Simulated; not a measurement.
# MgF2 (P4_2/mnm): P_F, q = 0, part 2 of 2

Aim: the structure, spin and electronic states of P_F in MgF2 (P4_2/mnm) with charge 0. The model is a cell of 72 host atoms with 1 F taken out and 1 P put in.

Plane-wave PAW DFT, PBEsol; relaxation and single points of a defect supercell.

So far: The starting structure; Relaxing the atoms, PBEsol.

### 3. Single point

Level of this step: plane-wave PAW DFT, PBEsol; single point of a neutral defect supercell on the structure relaxed with PBEsol; PAW set soft_1.

The relaxed structure is kept and the sampling changed to a 2×2×2 shifted mesh. This run also reports how far each state near the gap is spread.

The sampling is now a 2×2×2 shifted mesh.

q0.point/input.yaml reads:

```yaml
crystal:
  checkpoint: "../q0.relax.run"
  host: checkpoint
basis:
  ecutwfc: 420
  xc_grid: 2
hamiltonian:
  xc: pbesol
  pseudopotentials: { kind: paw, paw: { folder: soft_1 }, xc_functional: pbe }
kpoints:
  mp_grid: { grid: [2, 2, 2], shift: [0.5, 0.5, 0.5] }
scf:
  occupations: { method: fermi_dirac, width: 0.01 }
  max_iter: 60
output:
  forces: true
  eigenvalues: true
  charged_corrections:
    epsilon: [2.03, 2.03, 2.06]
    static_epsilon: [5.73, 5.73, 4.84]
    defect_position: [0.401731, 0.598269, 0.5]
  eigenstates: { localisation: true }
  populations: true
  band_densities: [{ bands: [v1, v1] }, { bands: [c1, c1] }]
  write_density: true
  write_potential: true
  volumetric_format: npy
checkpoint:
  read: "../q0.relax.run"
  write: "../q0.point.run"
  compress: false
  write_wavefunctions: false
  write_every: 100000
```

Command:

```sh
$ dft run input.yaml --threads 4 --pin off --max-ram 15073MiB --backend cpu --events-out ev --progress --plain --runs-dir out
```

Numbers of over 12 decimals in the logs are rounded to 6 here.

What it wrote:

```text
[...]
crystal.checkpoint: the structure is that of <dir>, a `relax` run, at its step 8: its result, under pbesol at a charge of 0 e; 72 atoms read, 0 with a starting moment; crystal.structure_sha256 for this input is
[...]
Crystal: 72 atoms, lattice volume = 791.292 Å³
Basis set: ecut = 420 eV, 15483 PW (Γ), exchange–correlation on 128×128×128 points (8 copies of the dense FFT grid, shifted against one another)
Bands: 359, of which v1, the nominal top of the filled ones, is band 287 counted from 1 (286 counted from 0)
Symmetry: 1 space group operations
[...]
k-points: 4 of 8 (time reversal used)
[...]
Stability of the state it starts from, as read at its close in the unpolarized treatment: not read negative (Ritz values of 1 − χ₀K, real part plus size of imaginary part, from 1.0 to 1.7, by its mixing steps under no symmetry)
[...]
iter 1 solved again at ethr=3.60e-6 eV; its pass at ethr=3.10e-3 eV (dr2=2.07e-2 eV) is discarded
[...]
SCF iter  11: F=-84362.641717 eV  HF=-84362.641717 eV  |F-HF|=1.46e-11  |Δ(HF+E_count)|=   1.64e-8  Δρ=1.84e-7  dr2=2.15e-10  ethr=1.74e-11  ⟨swp⟩=8.0  Hψ=7404  notcnv=0
SCF 1 converged in 11 iterations: F = -84362.641717 eV  dr2 = 2.15e-10
[...]
SCF converged after 11 iterations
Free energy (F): -84362.641717 eV
[...]
Internal energy: -84362.638353 eV  (E = F + TS)
E sigma→0 (E₀):  -84362.640035 eV
Entropy (-TS):   -0.003365 eV (-0.047 meV/atom)
Fermi energy:    6.137447 eV
[...]
--- Forces (eV/Å), atoms counted from 1 ---
  atom   1  Mg    -0.00111719    -0.00161662     0.00060169
  atom   2  Mg    -0.00058654     0.00104700     0.00035252
  [... 6 atoms left out ...]
  atom   9  F      0.00386275     0.00263700    -0.00458602
  [... 5 atoms left out ...]
  atom  15  F      0.00374431    -0.00282342     0.00747878
  [... 9 atoms left out ...]
  atom  25  Mg    -0.00103150     0.00402314    -0.00146632
  [... 2 atoms left out ...]
  atom  28  P     -0.01216178     0.01513173     0.00311445
  [... 6 atoms left out ...]
  atom  35  F      0.00421839     0.00337035     0.00316580
  [... 12 atoms left out ...]
  atom  48  F     -0.00723290     0.00561054    -0.00068932
  [... 13 atoms left out ...]
  atom  62  Mg     0.01458698    -0.01156774    -0.00302984
  [... 2 atoms left out ...]
  atom  65  F      0.00430500    -0.00457481    -0.00868595
  [... 2 atoms left out ...]
  atom  68  Mg     0.01021550    -0.01649980    -0.00122215
  [... 2 atoms left out ...]
  atom  71  F     -0.00052719    -0.00435229     0.00670900
  [... 1 atom left out ...]
  max |Σ_I F_I| component: 2.92e-6 eV/Å
--- Band table (eV) ---
[...]
[... further k-points left out ...]
--- Löwdin populations: 72 sites ---
  site symbol       q [e]
     0     Mg      8.3448
     1     Mg      8.3437
  [... 6 atoms left out ...]
     8      F      7.7641
  [... 5 atoms left out ...]
    14      F      7.7632
  [... 9 atoms left out ...]
    24     Mg      8.4000
  [... 2 atoms left out ...]
    27      P      5.7007
  [... 6 atoms left out ...]
    34      F      7.7664
  [... 12 atoms left out ...]
    47      F      7.7783
  [... 13 atoms left out ...]
    61     Mg      8.3977
  [... 2 atoms left out ...]
    64      F      7.7622
  [... 2 atoms left out ...]
    67     Mg      8.3978
  [... 2 atoms left out ...]
    70      F      7.7633
  [... 1 atom left out ...]
  spilling = 0.004335 (of n_electrons = 574.000000)
--- Band densities, each state counted as filled ---
  window                                       electrons  max residual (eV)  cut levels
  bands: [v1, v1]                               2.000000             1.9e-9           0
  bands: [c1, c1]                               2.000000             1.5e-7           0
```

It took 2 min on 4 threads of Arm Neoverse V1, shared host; peak memory 4.9 GiB; 8.1 min of CPU time.

Under PBEsol at a 2×2×2 shifted mesh the largest force component on this structure is 0.02 eV/Å.

From eigenstates.tsv, first k-point; energies on the run's zero. The participation number counts the atoms that a state is spread over, of 72; bands count from 0.

```
spin  band  energy (eV)  occupation  participation  largest share on  share
both   281        2.061        2.00           19.4               F29   0.10
both   282        2.087        2.00           23.5               F22   0.10
both   283        2.110        2.00           23.4                F4   0.08
both   284        2.280        2.00           26.4               F23   0.07
both   285        5.590        2.00            2.8               P28   0.58
both   286        6.096        1.97            2.4               P28   0.64
both   287        6.177        0.04            2.0               P28   0.71
both   288        9.987        0.00           69.4               F53   0.02
both   289       11.161        0.00           53.8               F47   0.04
both   290       11.201        0.00           55.6               F63   0.03
both   291       11.323        0.00           55.6               F72   0.04
```

Under PBEsol at the first k-point of a 2×2×2 shifted mesh, the highest filled state is spread over 2 of 72 atoms, and the lowest empty one, 0.08 eV above it, is spread over 2 of 72 atoms.

Löwdin populations of the atoms near the centre, and their excess over far atoms of the same element, which can also hold differences between inequivalent host sites (the log counts sites from 0):

```csv
atom,distance from the centre (Å),electrons,excess
P28,0.14,5.701,-
Mg68,2.26,8.398,0.054
Mg62,2.27,8.398,0.053
Mg25,2.43,8.400,0.056
F48,2.75,7.778,0.002
F15,2.88,7.763,-0.013
F65,2.89,7.762,-0.014
F71,2.90,7.763,-0.013
```

Smooth density of the highest filled band in the ab plane at fractional z = 0.500, through the centre, with atoms of Mg and F and P within 0.45 Å of it.

Values in units of 1e-3 Å⁻³, 13 rows by 16 columns, each cell a mean:
```
 0.0  0.1  0.0  0.0  0.0  0.0  0.0  0.0  0.0  0.0  0.0  0.0  0.0  0.0  0.0  0.0
 0.0  0.0  0.0  0.0  0.0 -0.2  0.0  0.0  0.0  0.4  0.0  0.0  0.0  0.0  0.0  0.0
 0.0  0.0 -0.1  0.4  0.1  0.0  0.0  0.0  0.0  0.0  0.0  0.0  0.0  0.0  0.0  0.0
 0.0  0.0  0.0  0.1  0.0  0.6  1.1  0.6  0.1  0.0  0.0  0.0  0.0  0.0  0.0  0.0
 0.0  0.0 -0.2  0.0  0.4  1.8  0.3  2.0  0.4  0.0 -0.2 -0.1  0.0  0.0  0.1  0.0
 0.0  0.0  0.0  0.0  0.4  1.8  0.8  1.7  0.3  0.0  0.0  0.0  0.0  0.0  0.3  0.0
 0.0  0.0  0.0  0.0  0.0  0.3  0.6  0.2  0.1  0.0  0.0  0.0  0.0  0.0  0.0  0.0
 0.0  0.2  0.1  0.0  0.0  0.0  0.0  0.0  0.0  1.2  0.9  0.0  0.0  0.0  0.0  0.0
 0.0  0.0  0.0  0.0  0.0 -0.2 -0.1  0.0  0.0  0.2  0.1  0.0  0.0  0.0  0.0  0.0
 0.0  0.0  0.0  0.0  0.0  0.0  0.0  0.0  0.0  0.0  0.0  0.0  0.0  0.0  0.0  0.0
 0.0  0.0  0.0  0.0  0.0  0.0  0.0  0.0  0.0  0.0  0.0  0.0  0.0  0.0  0.0  0.0
 0.0  0.0  0.0  0.0  0.0  0.0  0.3  0.0  0.0  0.0  0.0  0.0  0.0  0.0  0.0  0.0
 0.0  0.0  0.0  0.0  0.0  0.0  0.0  0.0  0.0  0.0  0.0  0.0  0.0  0.0  0.0  0.0
```
Columns run along a (9.3 Å), rows up along b (9.3 Å). Atoms in or near the plane, at fractional coordinates: Mg at (0.25, 0.25), F at (0.41, 0.10), F at (0.11, 0.41), Mg at (0.22, 0.78), P at (0.39, 0.61), F at (0.08, 0.92), Mg at (0.75, 0.24), F at (0.90, 0.10), F at (0.61, 0.39), Mg at (0.75, 0.75), F at (0.90, 0.59), F at (0.59, 0.89).

Smooth density of the lowest empty band in the ab plane at fractional z = 0.500, through the centre, with atoms of Mg and F and P within 0.45 Å of it.

Ten steps, logarithmic in the rise over the least value, from '0' (0.00 Å⁻³) to '9' (0.50 Å⁻³), each cell a mean:
```
00000000000000012100000000
00000000000000044100000000
00000000000001563100000000
00000000011111452000000000
00000100133432110000000000
00000001246664310000000000
00000010257886531000000000
00001233258998642000000000
00001356756998642000000000
00002468985677531000000000
00001368998434321000000000
00000257898521110000000000
00132135676420000000000000
02364023444310002100000000
12433001222110022100000000
01200000110000021000000000
00000000000000000000000000
00000000000000000000000000
00000000000000000000000000
00000000000000000000000000
00000000000000000000000000
00000000000000000000000000
00000000000000000000000000
00000000000000000000000000
```
Columns run along a (9.3 Å), rows up along b (9.3 Å). Atoms in or near the plane, at fractional coordinates: Mg at (0.25, 0.25), F at (0.41, 0.10), F at (0.11, 0.41), Mg at (0.22, 0.78), P at (0.39, 0.61), F at (0.08, 0.92), Mg at (0.75, 0.24), F at (0.90, 0.10), F at (0.61, 0.39), Mg at (0.75, 0.75), F at (0.90, 0.59), F at (0.59, 0.89).

Valence density in the ab plane at fractional z = 0.500, through the centre, with atoms of Mg and F and P within 0.45 Å of it. It is the smooth field of the valence electrons, not physical close to the nuclei.

Values in e/Å³, 13 rows by 16 columns, each cell a mean:
```
 3  8  2  0  0  0  0  0  1  3  1  0  0  0  0  0
 2  5  1  1  0  0  0  0  2  9  3  0  0  0  0  0
 0  0  2 17  5  0  0  0  0  1  0  3  7  0  0  0
 0  0  0  4  1  0  0  0  0  0  0  6 13  1  0  0
 0  0  0  0  0  1  0  0  0  0  0  0  0  1  5  2
 0  0  0  0  0  0  0  1  0  0  0  0  0  2  8  3
 0  1  1  0  0  0  0  0  0  0  0  0  0  0  0  0
 1  8  7  1  0  0  0  0  1  6  6  0  0  0  0  0
 0  1  1  1  1  0  0  0  0  3  3  1  1  0  0  0
 0  0  0  8 16  1  0  0  0  0  0  7 16  1  0  0
 0  0  0  2  3  1  1  1  0  0  0  2  4  1  2  1
 0  0  0  0  0  2  9  4  0  0  0  0  0  2 10  3
 0  0  0  0  0  0  2  1  0  0  0  0  0  1  2  1
```
Columns run along a (9.3 Å), rows up along b (9.3 Å). Atoms in or near the plane, at fractional coordinates: Mg at (0.25, 0.25), F at (0.41, 0.10), F at (0.11, 0.41), Mg at (0.22, 0.78), P at (0.39, 0.61), F at (0.08, 0.92), Mg at (0.75, 0.24), F at (0.90, 0.10), F at (0.61, 0.39), Mg at (0.75, 0.75), F at (0.90, 0.59), F at (0.59, 0.89).

From the caveats of place-levels on the PBEsol run of this state at a 2×2×2 shifted mesh, each cut to its opening words:

- charge 0: its displacements don't fall off away from the defect: farther atoms stand 0.062 Å off the host's places

### 4. Results

```
charge                                                                 : 0
total moment                                                           : none, the run has no spin polarisation
energy over the lowest state of this charge, uncorrected               : 0.54 eV
energy gained in the first finished relaxation of this state as set up : 4.48 eV, from the randomly displaced start
largest displacement from the ideal sites                              : 0.44 Å
neighbours of P28                                                      : Mg 2.29, Mg 2.36, Mg 2.36, F 2.88, F 2.93, F 2.94, F 2.94, F 2.94, F 2.94, F 2.96, F 2.97, F 2.98 Å
move of P28 off its site                                               : 0.14 Å
highest filled state at the first k-point                              : spread over 2 of 72 atoms
lowest empty state at the first k-point                                : 0.08 eV above it, spread over 2 of 72 atoms
```

At charge 0 the cell relaxes by 4.48 eV from its start (a figure that depends in part on that start) in its first finished relaxation; after the last one (PBEsol) atoms stand up to 0.44 Å from the ideal sites; at the first k-point the highest filled state is spread over 2 of 72 atoms and the lowest empty one lies 0.08 eV above it. place-levels (PBEsol) holds charge 0 at 2 μB (lowest) and 0 μB (0.54 eV over the lowest), and puts (+1/0) at 3.32 eV and (0/−1) at 4.95 eV above the valence top, with a gap of 6.89 eV. Another run of this charge, with another spin or start, lies 0.54 eV lower under PBEsol at a 2×2×2 shifted mesh, so this is not the ground state. The energy fell by 4.481 eV from the randomly displaced start; against the sites as typed, Mg25 ends farthest off, by 0.44 Å, once the mean shift is taken out. Keep in mind: PBEsol makes the gap too small and tends to spread out bound carriers.

[Logs are printed without paths, hosts, clocks, repeated set-up lines and the standing remarks that a program may print on its own settings, such as how far it seeks lower states.]

[Hosts, paths, dates, database ids (printed as entryN), source tags and the programs' standing remarks are cut or masked in the printed files.]

[A defect's name tells the site on which it was built; relaxed atoms can leave that site.]

[For some hosts the program warned that the k-mesh of the response run may be too coarse for force constants and the static dielectric constant; such warnings are not shown here.]
